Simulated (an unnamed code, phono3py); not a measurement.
## BAs (F-43m): solver, mesh and scattering choices in phono3py

The second- and third-order constants of BAs come from an earlier supercell run; what does phono3py make of them?

Measurements to reproduce:
- thermal conductivity 1160 W/m/K near room temperature (given in “Boron isotope effect on the thermal conductivity of boron arsenide single crystals”, 2019, arxiv:1910.02152)
- thermal conductivity 1000 W/m/K near room temperature (given in “Thermal expansion coefficient and lattice anharmonicity of cubic boron arsenide”, 2019, arxiv:1903.01668)

Main program and level: phono3py 4.10.0; DFT LDA, scalar-relativistic, plane waves, PAW; phono3py on the unnamed code's force constants.

### 1. The structure

Symmetry: F-43m, No. 216, cubic system. Conventional cell: a = 4.732 Å, b = 4.732 Å, c = 4.732 Å, α = 90.00°, β = 90.00°, γ = 90.00°. Nearest to B lie 4 As at 2.05 Å. Nearest to As lie 4 B at 2.05 Å. Farther neighbours are not listed.

Coordinates:

```cif
data_structure
_symmetry_space_group_name_H-M 'P 1'
_symmetry_Int_Tables_number 1
_cell_length_a 3.3461
_cell_length_b 3.3461
_cell_length_c 3.3461
_cell_angle_alpha 60.000
_cell_angle_beta 60.000
_cell_angle_gamma 60.000
_cell_volume 26.49
loop_
_atom_site_label
_atom_site_type_symbol
_atom_site_fract_x
_atom_site_fract_y
_atom_site_fract_z
_atom_site_occupancy
B1 B 0.00000 0.00000 0.00000 1
As2 As 0.25000 0.25000 0.25000 1
```

### 2. Relaxation-time solution

The base run: each mode relaxes on its own with natural isotopes, and rates are split into normal and umklapp parts.

File phono3py.yaml:

```yaml
phono3py:
  version: "4.10.0"
  frequency_unit_conversion_factor: 15.633302
  symmetry_tolerance: 1.00000e-05

physical_unit:
  atomic_mass: "AMU"
  length: "angstrom"

space_group:
  type: "F-43m"
  number: 216
  Hall_symbol: "F -4 2 3"

primitive_matrix:
- [  1.000000000000000,  0.000000000000000,  0.000000000000000 ]
- [  0.000000000000000,  1.000000000000000,  0.000000000000000 ]
- [  0.000000000000000,  0.000000000000000,  1.000000000000000 ]

supercell_matrix:
- [   3,   0,   0 ]
- [   0,   3,   0 ]
- [   0,   0,   3 ]

# [primitive_cell block left out]
unit_cell:
  lattice:
  - [     0.000000000000000,     2.366041778300000,     2.366041778300000 ] # a
  - [     2.366041778300000,     0.000000000000000,     2.366041778300000 ] # b
  - [     2.366041778300000,     2.366041778300000,     0.000000000000000 ] # c
  points:
  - symbol: B # 1
    coordinates: [  0.000000000000000,  0.000000000000000,  0.000000000000000 ]
    mass: 10.810000
    reduced_to: 1
  - symbol: As # 2
    coordinates: [  0.250000000000000,  0.250000000000000,  0.250000000000000 ]
    mass: 74.921595
    reduced_to: 2

# [supercell block left out]
phonon_supercell_matrix:
- [   6,   0,   0 ]
- [   0,   6,   0 ]
- [   0,   0,   6 ]

# [phonon_primitive_cell block left out]
# [phonon_supercell block left out]
nac:
  born_effective_charge:
  - # 1 (B)
    - [ -0.539379002098638,  0.000000000000000,  0.000000000000000 ]
    - [  0.000000000000000, -0.539379002098638,  0.000000000000000 ]
    - [  0.000000000000000,  0.000000000000000, -0.539379002098638 ]
  - # 2 (As)
    - [  0.539379002098638,  0.000000000000000,  0.000000000000000 ]
    - [  0.000000000000000,  0.539379002098638,  0.000000000000000 ]
    - [  0.000000000000000,  0.000000000000000,  0.539379002098638 ]
  dielectric_constant:
    - [  9.661641836178292,  0.000000000000000,  0.000000000000000 ]
    - [  0.000000000000000,  9.661641836178294,  0.000000000000000 ]
    - [  0.000000000000000,  0.000000000000000,  9.661641836178294 ]
  unit_conversion_factor: 14.399645
```

The run is started by

```console
> phono3py phono3py.yaml --mesh 23 23 23 --br --isotope --nu --ts 100 150 200 300 400 500 600 800
```

What it wrote:

```text
Rust backend (phonors) using rayon (8 threads).
Running in phono3py.load mode.
Spglib version 2.8.0
----------------------------- General settings -----------------------------
Run mode: conductivity-RTA
HDF5 data compression filter: gzip
Crystal structure was read from "phono3py.yaml".
Supercell (dim): [3 3 3]
Phonon supercell (dim-fc2): [6 6 6]
Primitive matrix:
  [1. 0. 0.]
  [0. 1. 0.]
  [0. 0. 1.]
Spacegroup: F-43m (216)
Use -v option to watch primitive cell, unit cell, and supercell structures.
NAC parameters were read from "phono3py.yaml".
fc3 was read from "fc3.hdf5".
fc2 was read from "fc2.hdf5".
----------------------------- Force constants ------------------------------
Max drift of fc3: 0.00000000 (zzz) 0.00000000 (zzz) 0.00000000 (zzz)
Max drift of fc2: 0.00000000 (yy) 0.00000000 (yy)
--------------------------- Calculation settings ---------------------------
Non-analytical term correction (NAC): True
NAC unit conversion factor:  14.39964
BZ integration: Tetrahedron-method
Temperature:  100.0  150.0  200.0  300.0  400.0 ... 800.0
Cutoff frequency: 0.01
Mesh sampling: [ 23 23 23 ]
Generating grid system ... [ 23 23 23 ]
fc3-r2q-transformation over three atoms: True
--------------------------- Phonon calculations ----------------------------
Use NAC by Gonze et al. (no real space sum in current implementation)
  PRB 50, 13035(R) (1994), PRB 55, 10355 (1997)
  G-cutoff distance: 1.39, Number of G-points: 307, Lambda: 0.45
Running harmonic phonon calculations...
-------------------- Lattice thermal conductivity (RTA) --------------------
Running heat capacity calculations...
Running velocity calculations...
Running isotope scattering calculations with tetrahedron method...
======================= Grid point 0 (1/364) =======================
q-point: ( 0.00  0.00  0.00)
Boundary mean free path (millimeter): 1000.000
Mass variance parameters: 1.35e-03 0.00e+00
Number of triplets: 364
Frequency     group velocity (x, y, z)     |gv|
   0.000   (   0.000    0.000    0.000)    0.000
   0.000   (   0.000    0.000    0.000)    0.000
   0.000   (   0.000    0.000    0.000)    0.000
  21.047   (   0.000    0.000   -0.000)    0.000
  21.047   (  -0.000    0.000    0.000)    0.000
  21.047   (   0.000    0.000    0.000)    0.000
======================= Grid point 1 (2/364) =======================
q-point: ( 0.04  0.00  0.00)
Boundary mean free path (millimeter): 1000.000
Mass variance parameters: 1.35e-03 0.00e+00
Number of triplets: 1156
Frequency     group velocity (x, y, z)     |gv|
   0.739   ( -26.397   26.397   26.397)   45.721
   0.739   ( -26.397   26.397   26.397)   45.721
   1.287   ( -46.446   46.446   46.446)   80.447
  21.021   (   1.862   -1.862   -1.862)    3.225
  21.021   (   1.862   -1.862   -1.862)    3.225
  21.185   (  -0.861    0.861    0.861)    1.492
[361 grid points left out]
======================= Grid point 2943 (364/364) =======================
q-point: (-0.26  0.48  0.22)
Boundary mean free path (millimeter): 1000.000
Mass variance parameters: 1.35e-03 0.00e+00
Number of triplets: 3180
Frequency     group velocity (x, y, z)     |gv|
   6.746   (   8.706    3.246   -0.000)    9.292
   7.748   (  -2.874   17.646   -0.000)   17.879
   8.038   (   0.957  -18.561    0.000)   18.586
  18.899   (  -2.222   -1.108    0.000)    2.483
  19.259   (  -1.283    0.089    0.000)    1.286
  21.549   (   0.539   -0.959    0.000)    1.100
=================== End of collection of collisions ===================
----------- Thermal conductivity (W/m-k) with tetrahedron method -----------
#  T(K)        xx         yy         zz         yz         xz         xy
  100.0    2842.109   2842.109   2842.109     -0.000      0.000      0.000
  150.0    2350.280   2350.280   2350.280     -0.000      0.000      0.000
  200.0    1977.379   1977.379   1977.379     -0.000      0.000      0.000
  300.0    1477.392   1477.392   1477.392     -0.000      0.000      0.000
  400.0    1172.158   1172.158   1172.158     -0.000      0.000      0.000
  500.0     969.628    969.628    969.628     -0.000      0.000      0.000
  600.0     826.153    826.153    826.153     -0.000      0.000      0.000
  800.0     636.986    636.986    636.986     -0.000      0.000      0.000

Thermal conductivity related properties were written into
"kappa-m232323.hdf5".
Summary of calculation was written in "phono3py.yaml".
```

Wall time 90 s (8 threads of Arm Neoverse V1, shared host); peak memory 0.31 GiB; 11 min of CPU time.

Numbers from this step:

```yaml
kappa_at_300_k: 1477 W/m/K
kappa_xx_yy_zz_at_300_k: 1477, 1477, 1477 W/m/K
normal_share_of_three_phonon_scattering_at_300_k: 0.827
```

W/m/K. Kappa, by row:

```tsv
T (K)	xx	yy	zz	yz	xz	xy
100	2842	2842	2842	0	0	0
150	2350	2350	2350	0	0	0
200	1977	1977	1977	0	0	0
300	1477	1477	1477	0	0	0
400	1172	1172	1172	0	0	0
500	969.6	969.6	969.6	0	0	0
600	826.2	826.2	826.2	0	0	0
800	637	637	637	0	0	0
```

Lattice thermal conductivity, xx against temperature:

```tsv
temperature (K)	lattice thermal conductivity, xx (W/m/K)
100	2842
150	2350
200	1977
300	1477
400	1172
500	970
600	826
800	637
```

Mean scattering rate at 300 K against frequency:

```tsv
frequency (THz)	normal (1/ps)	umklapp (1/ps)
0.46	2.6e-4	1.4e-5
1.39	0.00197	1.6e-4
2.32	0.00687	0.00151
3.24	0.00494	7.5e-4
4.17	0.00332	8.0e-4
5.10	0.00193	4.2e-4
6.02	0.00136	2.6e-4
6.95	0.00197	1.2e-4
7.88	0.00668	4.9e-4
8.80	0.00847	0.00272
9.73	0.0138	0.00784
10.65	-	-
11.58	-	-
12.51	-	-
13.43	-	-
14.36	-	-
15.29	-	-
16.21	-	-
17.14	-	-
18.07	-	-
18.99	0.0219	0.0105
19.92	0.011	0.00111
20.85	0.0022	0
21.77	0.0431	0.0141
```

The base value at 300 K is 1477 W/(m K).

The lattice thermal conductivity, xx is 1477 W/m/K at 300 K, going as T^-0.8 above 200 K.

### 3. Two programs, one set of constants

This step: DFT LDA, scalar-relativistic, plane waves, PAW (unnamed code).

The unnamed code's figure includes its coherence part. Comparison, by row:

```tsv
T (K)	unnamed-code RTA (W/m/K)	phono3py RTA (W/m/K)	difference (%)
100	2852	2842	-0.35
150	2356	2350	-0.25
200	1982	1977	-0.25
300	1480	1477	-0.2
400	1174	1172	-0.17
500	971.5	969.6	-0.2
600	827.7	826.2	-0.18
800	638.1	637	-0.17
```

### 4. Without isotopes, third order supercell 3×3×3, supercell 6×6×6

Leaving out the isotope term shows how much the natural mass disorder scatters.

This step: DFT LDA, scalar-relativistic, plane waves, PAW; phono3py on the unnamed code's force constants (phono3py 4.10.0).

phono3py.yaml is that of step 2.

The run is started by

```console
> phono3py phono3py.yaml --mesh 23 23 23 --br --ts 100 150 200 300 400 500 600 800
```

What it wrote:

```text
[banner, memory and clock lines left out]
Rust backend (phonors) using rayon (8 threads).
Running in phono3py.load mode.
Spglib version 2.8.0
----------------------------- General settings -----------------------------
Run mode: conductivity-RTA
HDF5 data compression filter: gzip
Crystal structure was read from "phono3py.yaml".
Supercell (dim): [3 3 3]
Phonon supercell (dim-fc2): [6 6 6]
Primitive matrix:
  [1. 0. 0.]
  [0. 1. 0.]
  [0. 0. 1.]
Spacegroup: F-43m (216)
Use -v option to watch primitive cell, unit cell, and supercell structures.
NAC parameters were read from "phono3py.yaml".
fc3 was read from "fc3.hdf5".
fc2 was read from "fc2.hdf5".
----------------------------- Force constants ------------------------------
Max drift of fc3: 0.00000000 (zzz) 0.00000000 (zzz) 0.00000000 (zzz)
Max drift of fc2: 0.00000000 (yy) 0.00000000 (yy)
--------------------------- Calculation settings ---------------------------
Non-analytical term correction (NAC): True
NAC unit conversion factor:  14.39964
BZ integration: Tetrahedron-method
Temperature:  100.0  150.0  200.0  300.0  400.0 ... 800.0
Cutoff frequency: 0.01
Mesh sampling: [ 23 23 23 ]
Generating grid system ... [ 23 23 23 ]
fc3-r2q-transformation over three atoms: True
--------------------------- Phonon calculations ----------------------------
  PRB 50, 13035(R) (1994), PRB 55, 10355 (1997)
  G-cutoff distance: 1.39, Number of G-points: 307, Lambda: 0.45
Running harmonic phonon calculations...
-------------------- Lattice thermal conductivity (RTA) --------------------
Running heat capacity calculations...
Running velocity calculations...
======================= Grid point 0 (1/364) =======================
q-point: ( 0.00  0.00  0.00)
Boundary mean free path (millimeter): 1000.000
Number of triplets: 364
Frequency     group velocity (x, y, z)     |gv|
   0.000   (   0.000    0.000    0.000)    0.000
   0.000   (   0.000    0.000    0.000)    0.000
   0.000   (   0.000    0.000    0.000)    0.000
  21.047   (   0.000    0.000   -0.000)    0.000
  21.047   (  -0.000    0.000    0.000)    0.000
  21.047   (   0.000    0.000    0.000)    0.000
======================= Grid point 1 (2/364) =======================
q-point: ( 0.04  0.00  0.00)
Boundary mean free path (millimeter): 1000.000
Number of triplets: 1156
Frequency     group velocity (x, y, z)     |gv|
   0.739   ( -26.397   26.397   26.397)   45.721
   0.739   ( -26.397   26.397   26.397)   45.721
   1.287   ( -46.446   46.446   46.446)   80.447
  21.021   (   1.862   -1.862   -1.862)    3.225
  21.021   (   1.862   -1.862   -1.862)    3.225
  21.185   (  -0.861    0.861    0.861)    1.492
[361 grid points left out]
======================= Grid point 2943 (364/364) =======================
q-point: (-0.26  0.48  0.22)
Boundary mean free path (millimeter): 1000.000
Number of triplets: 3180
Frequency     group velocity (x, y, z)     |gv|
   6.746   (   8.706    3.246   -0.000)    9.292
   7.748   (  -2.874   17.646   -0.000)   17.879
   8.038   (   0.957  -18.561    0.000)   18.586
  18.899   (  -2.222   -1.108    0.000)    2.483
  19.259   (  -1.283    0.089    0.000)    1.286
  21.549   (   0.539   -0.959    0.000)    1.100
=================== End of collection of collisions ===================
----------- Thermal conductivity (W/m-k) with tetrahedron method -----------
#  T(K)        xx         yy         zz         yz         xz         xy
  100.0    4516.875   4516.875   4516.875     -0.000      0.000      0.000
  150.0    3329.180   3329.180   3329.180     -0.000      0.000      0.000
  200.0    2624.610   2624.610   2624.610     -0.000      0.000      0.000
  300.0    1835.876   1835.876   1835.876     -0.000      0.000      0.000
  400.0    1407.851   1407.851   1407.851     -0.000      0.000      0.000
  500.0    1139.731   1139.731   1139.731     -0.000      0.000      0.000
  600.0     956.428    956.428    956.428     -0.000      0.000      0.000
  800.0     722.622    722.622    722.622     -0.000      0.000      0.000

Thermal conductivity related properties were written into
"kappa-m232323.hdf5".
Summary of calculation was written in "phono3py.yaml".
```

Elapsed: 80 s, on 8 threads; peak memory 0.31 GiB.

Numbers from this step:

```yaml
kappa_at_300_k: 1836 W/m/K
kappa_xx_yy_zz_at_300_k: 1836, 1836, 1836 W/m/K
```

W/m/K. Kappa, by row:

```tsv
T (K)	xx	yy	zz	yz	xz	xy
100	4517	4517	4517	0	0	0
150	3329	3329	3329	0	0	0
200	2625	2625	2625	0	0	0
300	1836	1836	1836	0	0	0
400	1408	1408	1408	0	0	0
500	1140	1140	1140	0	0	0
600	956.4	956.4	956.4	0	0	0
800	722.6	722.6	722.6	0	0	0
```

κ at 300 K goes from 1477 in the base run to 1836 W/(m K).

### 5. Another q-mesh, third order supercell 3×3×3, supercell 6×6×6

The q-mesh of the transport sums changes, with the same scattering terms.

phono3py.yaml is that of step 4.

The run is started by

```console
> phono3py phono3py.yaml --mesh 5 5 5 --br --isotope --ts 100 300 600
```

What it wrote:

```text
[banner, memory and clock lines left out]
Rust backend (phonors) using rayon (8 threads).
Running in phono3py.load mode.
Spglib version 2.8.0
----------------------------- General settings -----------------------------
Run mode: conductivity-RTA
HDF5 data compression filter: gzip
Crystal structure was read from "phono3py.yaml".
Supercell (dim): [3 3 3]
Phonon supercell (dim-fc2): [6 6 6]
Primitive matrix:
  [1. 0. 0.]
  [0. 1. 0.]
  [0. 0. 1.]
Spacegroup: F-43m (216)
Use -v option to watch primitive cell, unit cell, and supercell structures.
NAC parameters were read from "phono3py.yaml".
fc3 was read from "fc3.hdf5".
fc2 was read from "fc2.hdf5".
----------------------------- Force constants ------------------------------
Max drift of fc3: 0.00000000 (zzz) 0.00000000 (zzz) 0.00000000 (zzz)
Max drift of fc2: 0.00000000 (yy) 0.00000000 (yy)
--------------------------- Calculation settings ---------------------------
Non-analytical term correction (NAC): True
NAC unit conversion factor:  14.39964
BZ integration: Tetrahedron-method
Temperature:  100.0  300.0  600.0
Cutoff frequency: 0.01
Mesh sampling: [ 5 5 5 ]
Generating grid system ... [ 5 5 5 ]
fc3-r2q-transformation over three atoms: True
--------------------------- Phonon calculations ----------------------------
  PRB 50, 13035(R) (1994), PRB 55, 10355 (1997)
  G-cutoff distance: 1.39, Number of G-points: 307, Lambda: 0.45
Running harmonic phonon calculations...
-------------------- Lattice thermal conductivity (RTA) --------------------
Running heat capacity calculations...
Running velocity calculations...
Running isotope scattering calculations with tetrahedron method...
======================= Grid point 0 (1/10) =======================
q-point: ( 0.00  0.00  0.00)
Boundary mean free path (millimeter): 1000.000
Mass variance parameters: 1.35e-03 0.00e+00
Number of triplets: 10
Frequency     group velocity (x, y, z)     |gv|
   0.000   (   0.000    0.000    0.000)    0.000
   0.000   (   0.000    0.000    0.000)    0.000
   0.000   (   0.000    0.000    0.000)    0.000
  21.047   (   0.000    0.000   -0.000)    0.000
  21.047   (  -0.000    0.000    0.000)    0.000
  21.047   (   0.000    0.000    0.000)    0.000
======================= Grid point 1 (2/10) =======================
q-point: ( 0.20  0.00  0.00)
Boundary mean free path (millimeter): 1000.000
Mass variance parameters: 1.35e-03 0.00e+00
Number of triplets: 19
Frequency     group velocity (x, y, z)     |gv|
   2.924   ( -16.010   16.010   16.010)   27.730
   2.924   ( -16.010   16.010   16.010)   27.730
   5.570   ( -37.873   37.873   37.873)   65.598
  20.656   (   4.026   -4.026   -4.026)    6.973
  20.656   (   4.026   -4.026   -4.026)    6.973
  21.291   (  -0.689    0.689    0.689)    1.194
[7 grid points left out]
======================= Grid point 40 (10/10) =======================
q-point: ( 0.60  0.40  0.20)
Boundary mean free path (millimeter): 1000.000
Mass variance parameters: 1.35e-03 0.00e+00
Number of triplets: 39
Frequency     group velocity (x, y, z)     |gv|
   6.303   (  -0.000    0.465   18.156)   18.162
   7.149   (  -0.000   25.785    8.449)   27.133
   8.278   (   0.000  -12.641    6.943)   14.422
  19.123   (  -0.000   -2.884   -8.178)    8.672
  19.371   (   0.000    0.193   -5.437)    5.440
  21.528   (   0.000   -3.874    2.651)    4.694
=================== End of collection of collisions ===================
----------- Thermal conductivity (W/m-k) with tetrahedron method -----------
#  T(K)        xx         yy         zz         yz         xz         xy
  100.0    2868.236   2868.236   2868.236     -0.000     -0.000      0.000
  300.0    2777.787   2777.787   2777.787     -0.000     -0.000      0.000
  600.0    1830.464   1830.464   1830.464     -0.000     -0.000      0.000

Thermal conductivity related properties were written into
"kappa-m555.hdf5".
Summary of calculation was written in "phono3py.yaml".
```

The job ended after 2.2 s (8 threads; peak memory 0.31 GiB; 2.4 s of CPU time).

This step gave:

```
κ at 300 K            : 2778 W/m/K
κ xx, yy, zz at 300 K : 2778, 2778, 2778 W/m/K
```

W/m/K. Kappa, by row:

```tsv
T (K)	xx	yy	zz	yz	xz	xy
100	2868	2868	2868	0	0	0
300	2778	2778	2778	0	0	0
600	1830	1830	1830	0	0	0
```

This mesh is too coarse for the transport sums: κ at 300 K comes out at 2778 against 1477 W/(m K) in the base run.

### 6. Another q-mesh, third order supercell 3×3×3, supercell 6×6×6 (run 2)

The q-mesh of the transport sums changes, with the same scattering terms.

phono3py.yaml is that of step 5.

The run is started by

```console
> phono3py phono3py.yaml --mesh 7 7 7 --br --isotope --ts 100 300 600
```

What it wrote:

```text
[banner, memory and clock lines left out]
Rust backend (phonors) using rayon (8 threads).
Running in phono3py.load mode.
Spglib version 2.8.0
----------------------------- General settings -----------------------------
Run mode: conductivity-RTA
HDF5 data compression filter: gzip
Crystal structure was read from "phono3py.yaml".
Supercell (dim): [3 3 3]
Phonon supercell (dim-fc2): [6 6 6]
Primitive matrix:
  [1. 0. 0.]
  [0. 1. 0.]
  [0. 0. 1.]
Spacegroup: F-43m (216)
Use -v option to watch primitive cell, unit cell, and supercell structures.
[...]
19.316   (  -4.215    0.179    0.000)    4.219
  21.553   (   1.215   -3.469    0.000)    3.676
=================== End of collection of collisions ===================
----------- Thermal conductivity (W/m-k) with tetrahedron method -----------
#  T(K)        xx         yy         zz         yz         xz         xy
  100.0    2629.853   2629.853   2629.853     -0.000     -0.000      0.000
  300.0    1785.056   1785.056   1785.056     -0.000      0.000      0.000
  600.0    1065.311   1065.311   1065.311     -0.000      0.000      0.000

Thermal conductivity related properties were written into
"kappa-m777.hdf5".
Summary of calculation was written in "phono3py.yaml".
```

Run time: 2.5 s. Hardware: 8 threads; peak memory 0.31 GiB; 3 s of CPU time.

This mesh is too coarse for the transport sums: κ at 300 K comes out at 1785 against 1477 W/(m K) in the base run.

[end of part 1 of 5]

[Logs are printed without paths, hosts, clocks, repeated set-up lines and the standing remarks that a program may print on its own settings, such as how far it seeks lower states.]

[Hosts, paths, dates, database ids (printed as entryN), source tags and the programs' standing remarks are cut or masked in the printed files.]

[A step with changed settings may run another functional than the one named; its input shows which.]

[Pressures of single members of a volume series are the stress at the run's cutoff; with an incomplete basis they can lie off −dE/dV of the same runs, and they are not shown converged.]
